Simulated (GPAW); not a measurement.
# Na K ELNES/XANES of Na on a Li site in LiC from DFT, part 2 of 2

What would an atomic-resolution core-loss or X-ray measurement see at and around this defect? System: Na on a Li site in LiC.

GPAW 26.7.0; X-ray absorption from dipole matrix elements to empty bands, plane-wave PAW LDA.

So far. Step 7 (Spectrum with XCH, C atom 6): Main maxima below 24 eV (height): 0.3 eV (4.88), 8.4 eV (1.23) and 17.7 eV (1.08).  Step 7 (Spectrum with XCH, C atom 6): The total-energy difference is 286.76 eV. One term is added: -6.67 eV, since the hole is spin-paired here and a spin-polarised one costs that much less in the free atom (computed apart). The photon energy is then 280.09 eV.

### 8. Spectrum with XCH, C atom 1

The absorber has 1 C at 1.25 Å, 2 Li at 2.17 to 2.20 Å and 4 Li at 2.35 to 2.39 Å (7-fold; 4.5 Å from the defect atom).

The input, xas.py:

```python
import numpy as np
from ase import Atoms
from ase.parallel import parprint, paropen
from gpaw import GPAW, PW, FermiDirac, Mixer, MixerDif, setup_paths
from gpaw.test import gen
setup_paths.insert(0, '.')
gen('C', name='fch1s', xcname='LDA', corehole=(1, 0, 1), write_xml=True)
from gpaw.mpi import world
world.barrier()

atoms = Atoms('C12NaLi11',
    cell=[[-5.478, 2.4156, 2.7172],
     [-5.478, -2.4156, -2.7172],
     [0, -4.8312, 5.4344]],
    scaled_positions=[[0.4358749, 0.5646642, 0.5644764],
     [0.5871547, 0.7302418, 0.0588907],
     [0.7593402, 0.9072958, 0.5633475],
     [0.9354428, 0.0785679, 0.0593204],
     [0.1014347, 0.2298281, 0.564537],
     [0.2954089, 0.3702671, 0.0780852],
     [0.0624883, 0.9481863, 0.928771],
     [0.2307827, 0.0976039, 0.4362302],
     [0.39607, 0.2695967, 0.9263765],
     [0.5680136, 0.4359049, 0.435833],
     [0.7175991, 0.6029907, 0.9285305],
     [0.910384, 0.7557416, 0.4618682],
     [0.9637287, 0.7018084, 0.1308997],
     [0.1343706, 0.869293, 0.629854],
     [0.2946563, 0.0363237, 0.1322289],
     [0.4624147, 0.2040147, 0.6295106],
     [0.6289252, 0.3713697, 0.132331],
     [0.7967026, 0.5314718, 0.6295109],
     [0.36913, 0.6298519, 0.8634583],
     [0.5289513, 0.7967407, 0.3723232],
     [0.6982349, 0.9678294, 0.8650407],
     [0.8694173, 0.1374751, 0.372325],
     [0.0357839, 0.296438, 0.8635788],
     [0.2107169, 0.4549815, 0.3779518]],
    pbc=True)
atoms.calc = calc = GPAW(legacy_gpaw=True, mode=PW(450, force_complex_dtype=True), xc='LDA', setups={0: 'fch1s'},
    kpts={'size': (2, 2, 2), 'gamma': True}, occupations=FermiDirac(0.04),
    charge=-1, mixer=Mixer(0.1, 5, 50), maxiter=150,
    convergence={'density': 0.0001, 'eigenstates': 1e-6}, txt='scf.txt')
energy = atoms.get_potential_energy() + calc.get_reference_energy()
ef = calc.get_fermi_level()
out = dict(energy=energy, fermi=ef, forces=atoms.get_forces().tolist())
parprint(f'all-electron energy {energy:.4f} eV, Fermi level {ef:.4f} eV')
ev = np.array([[calc.get_eigenvalues(k, s) for k in range(len(calc.get_ibz_k_points()))] for s in range(calc.get_number_of_spins())])
out['homo'], out['lumo'], out['counts'] = ev[ev < ef].max(), ev[ev > ef].min(), sorted(set((ev < ef).sum((0, 2)).tolist()))
out['filled'] = (ev[:, 0] < ef).sum(1).tolist()

from ase.units import Ha
from gpaw.xas import dipole_matrix_elements
nb = int(calc.get_number_of_electrons() / 2) + 135
top, nb = nb, nb + 8 + nb // 12
nscf = calc.fixed_density(kpts={'size': (3, 3, 2), 'gamma': True}, nbands=nb,
    convergence={'bands': top, 'eigenstates': 5e-3}, maxiter=60, txt='nscf.txt')
cell = atoms.cell.array
ops = [cell.T @ U.T @ np.linalg.inv(cell.T) for U in nscf.wfs.kd.symmetry.op_scc]
filled = [33]  # bands filled in the ground state, by spin
E = np.arange(-6, 28, 0.1)
fwhm = np.interp(E, [4, 25], [0.9, 3.5])
Y, X, zero, highest = 0, 0, 1e9, 1e9
for spin in range(nscf.get_number_of_spins()):
    wfs = nscf.wfs
    mine = wfs.bd.get_slice()  # this rank's bands
    A = dipole_matrix_elements(wfs.setups[0])
    eps = np.zeros((wfs.kd.nibzkpts, nb))
    d = np.zeros((3, A.shape[1], wfs.kd.nibzkpts, nb), complex)
    for kpt in wfs.kpt_u:
        if kpt.s == spin and 0 in kpt.P_ani:
            eps[kpt.k, mine] = kpt.eps_n * Ha
            d[:, :, kpt.k, mine] = (kpt.weight * wfs.nspins / 2) ** 0.5 * np.inner(A, kpt.P_ani[0])
    world.sum(eps)
    world.sum(d)
    T = np.einsum('amkn,bmkn->abkn', d, d.conj()).real
    T = sum(np.einsum('ai,ijkn,bj->abkn', R, T, R) for R in ops) / len(ops)
    empty = np.ones_like(eps, bool) & (np.arange(nb) >= filled[spin])
    zero, highest = min(zero, eps[empty].min()), min(highest, eps[:, top - 1].min())
    lines = [(eps, T, empty)] if spin == 0 else lines + [(eps, T, empty)]
for eps, T, empty in lines:
    f = np.einsum('aakn->akn', T).reshape(3, -1)
    x = eps.ravel() - zero
    w = np.interp(x, E, fwhm) / 2.35482
    g = np.exp(-0.5 * ((E[:, None] - x) / w) ** 2) / (w * (2 * np.pi) ** 0.5)
    Y = Y + (f * empty.ravel()) @ g.T
    X = X + (f * ~empty.ravel()) @ g.T
out.update(E=E.round(2).tolist(), xas=Y.tolist(), xes=X.tolist(), zero=zero, valid=highest - zero, nk=len(eps), nb=nb)
for i in range(0, len(E), 10):
    parprint(f'{E[i]:7.2f}', *(f'{v:10.3e}' for v in Y[:, i]))
import json
with paropen('out.json', 'w') as f:
    json.dump(out, f)
```

Launch:

```
OMP_NUM_THREADS=1 mpirun -n 4 gpaw python xas.py
```

Run time: 88 s. Hardware: 4 MPI ranks of Arm Neoverse V1, shared host; peak memory 0.4 GiB.

The C K spectrum, C atom 1, excited-electron core hole (neutral cell) (energy from the bottom of the conduction band, which holds the excited electron; intensity scaled to a mean of 1 over the first 20 eV):

| E (eV) | isotropic | ε ∥ x | ε ∥ y | ε ∥ z |
| --- | --- | --- | --- | --- |
| -2.0 | 0.00 | 0.00 | 0.00 | 0.00 |
| -1.4 | 0.00 | 0.00 | 0.00 | 0.00 |
| -0.8 | 0.13 | 0.20 | 0.00 | 0.20 |
| -0.2 | 2.33 | 3.25 | 0.01 | 3.73 |
| 0.4 | 4.60 | 6.47 | 0.05 | 7.28 |
| 1.0 | 1.79 | 2.43 | 0.11 | 2.83 |
| 1.6 | 1.25 | 1.47 | 0.15 | 2.12 |
| 2.2 | 1.21 | 1.93 | 0.23 | 1.47 |
| 2.8 | 1.06 | 1.94 | 0.17 | 1.08 |
| 3.4 | 0.70 | 1.31 | 0.12 | 0.68 |
| 4.0 | 0.58 | 0.99 | 0.20 | 0.54 |
| 4.6 | 0.49 | 0.81 | 0.37 | 0.29 |
| 5.2 | 0.50 | 0.74 | 0.47 | 0.31 |
| 5.8 | 0.61 | 0.86 | 0.59 | 0.37 |
| 6.4 | 0.67 | 0.96 | 0.56 | 0.50 |
| 7.0 | 0.83 | 1.04 | 0.60 | 0.85 |
| 7.6 | 1.11 | 1.29 | 0.87 | 1.18 |
| 8.2 | 1.29 | 1.59 | 1.04 | 1.24 |
| 8.8 | 1.25 | 1.58 | 0.93 | 1.23 |
| 9.4 | 1.06 | 1.19 | 0.70 | 1.30 |
| 10.0 | 0.94 | 0.92 | 0.52 | 1.39 |
| 10.6 | 0.95 | 0.91 | 0.40 | 1.53 |
| 11.2 | 1.01 | 0.94 | 0.40 | 1.69 |
| 11.8 | 0.98 | 0.83 | 0.55 | 1.57 |
| 12.4 | 0.85 | 0.62 | 0.74 | 1.18 |
| 13.0 | 0.71 | 0.43 | 0.90 | 0.81 |
| 13.6 | 0.63 | 0.32 | 1.01 | 0.57 |
| 14.2 | 0.60 | 0.28 | 1.10 | 0.43 |
| 14.8 | 0.62 | 0.28 | 1.22 | 0.36 |
| 15.4 | 0.67 | 0.31 | 1.35 | 0.35 |
| 16.0 | 0.75 | 0.37 | 1.51 | 0.36 |
| 16.6 | 0.83 | 0.44 | 1.65 | 0.38 |
| 17.2 | 0.89 | 0.51 | 1.74 | 0.41 |
| 17.8 | 0.91 | 0.56 | 1.74 | 0.44 |
| 18.4 | 0.89 | 0.59 | 1.63 | 0.46 |
| 19.0 | 0.85 | 0.59 | 1.49 | 0.48 |
| 19.6 | 0.81 | 0.58 | 1.38 | 0.47 |
| 20.2 | 0.78 | 0.57 | 1.32 | 0.45 |
| 20.8 | 0.76 | 0.56 | 1.29 | 0.42 |
| 21.4 | 0.74 | 0.56 | 1.26 | 0.40 |
| 22.0 | 0.72 | 0.59 | 1.20 | 0.39 |
| 22.6 | 0.71 | 0.62 | 1.10 | 0.39 |
| 23.2 | 0.69 | 0.66 | 0.99 | 0.41 |
| 23.8 | 0.68 | 0.69 | 0.90 | 0.44 |
| 24.4 | 0.66 | 0.70 | 0.82 | 0.47 |
| 25.0 | 0.65 | 0.68 | 0.77 | 0.50 |
| 25.6 | 0.64 | 0.65 | 0.74 | 0.53 |

Main maxima below 24 eV (height): 0.3 eV (4.74), 8.4 eV (1.30) and 17.8 eV (0.91). 

The total-energy difference is 286.78 eV. With the free-atom term of -6.67 eV for this edge, the photon energy is 280.11 eV.

### 9. Site by site

| atom | surroundings | onset shift (eV) | energy of the highest intensity below 16 eV |
| --- | --- | --- | --- |
| 6 | 1 C at 1.25 Å, 3 Li at 2.20 to 2.26 Å, 1 Na at 2.40 Å and 2 Li at 2.54 Å (7-fold; 2.4 Å from the defect atom) | +0.00 | 0.3 |
| 1 | 1 C at 1.25 Å, 2 Li at 2.17 to 2.20 Å and 4 Li at 2.35 to 2.39 Å (7-fold; 4.5 Å from the defect atom) | +0.03 | 0.3 |

On one energy scale, from the first site's zero:

| E (eV) | atom 6 | atom 1 |
| --- | --- | --- |
| -2.0 | 0.00 | 0.00 |
| -1.0 | 0.04 | 0.03 |
| 0.0 | 3.86 | 3.52 |
| 1.0 | 1.92 | 1.89 |
| 2.0 | 1.01 | 1.23 |
| 3.0 | 0.78 | 0.94 |
| 4.0 | 0.67 | 0.58 |
| 5.0 | 0.60 | 0.49 |
| 6.0 | 0.66 | 0.63 |
| 7.0 | 0.85 | 0.82 |
| 8.0 | 1.17 | 1.24 |
| 9.0 | 1.14 | 1.20 |
| 10.0 | 0.86 | 0.95 |
| 11.0 | 0.81 | 0.99 |
| 12.0 | 0.73 | 0.95 |
| 13.0 | 0.57 | 0.72 |
| 14.0 | 0.58 | 0.61 |
| 15.0 | 0.68 | 0.63 |
| 16.0 | 0.87 | 0.74 |
| 17.0 | 1.04 | 0.87 |
| 18.0 | 1.07 | 0.91 |
| 19.0 | 1.00 | 0.86 |
| 20.0 | 0.91 | 0.79 |
| 21.0 | 0.83 | 0.75 |
| 22.0 | 0.77 | 0.72 |
| 23.0 | 0.74 | 0.70 |
| 24.0 | 0.71 | 0.67 |
| 25.0 | 0.67 | 0.65 |

### 10. What came out

```yaml
absorber_and_edge: Na K, atom 13 of the ground-state input (counted from 1)
surroundings: 2 C at 2.39 Å, 2 C at 2.49 Å, 2 C at 2.50 Å and 1 Li at 2.68 Å (7-fold; the defect atom itself)
highest_intensity_below_16_ev: 12.8 eV above the zero, height 1.62
photon_energy_of_the_zero_with_the_added_terms: 1064.1 eV (raw 1076.0 eV; LDA puts this hole about 6 eV below PBE, itself good to a few eV)
```

The Na K edge of atom 13, with 2 C at 2.39 Å, 2 C at 2.49 Å, 2 C at 2.50 Å and 1 Li at 2.68 Å (7-fold; the defect atom itself), has its highest intensity of the first 16 eV at 12.8 eV above the zero, near 1077 eV in photon energy (LDA puts this hole about 6 eV below PBE, itself good to a few eV), 1.6 times the mean level of the first 20 eV (Gaussian full width 0.9 eV up to 4 eV, rising linearly to 3.5 eV at 25 eV). The C K spectra of the 2 sites differ in shape by up to 10 % r.m.s. after the best shift, and their zeros spread over 0.03 eV. At the Na K edge of atom 13 polarisation matters most near 3.8 eV, where the curves differ by 2.0 on this scale. In so small a cell the defects form an ordered array, and no site is far from one. The mesh is coarse (0.44 Å⁻¹ between points), so small maxima may be mesh ripples.

[Logs are printed without paths, hosts, clocks, repeated set-up lines and the standing remarks that a program may print on its own settings, such as how far it seeks lower states.]

[Hosts, paths, dates, database ids (printed as entryN), source tags and the programs' standing remarks are cut or masked in the printed files.]

[Lists of maxima count a maximum above −3 eV only where it reaches 4 % of the highest in the window and stands out from its surroundings by 2 % of it (1.5 % where it reaches 55 %); shoulders and weaker maxima are passed over, and of the rest the first, up to two pre-edge ones and the few strongest are named.]
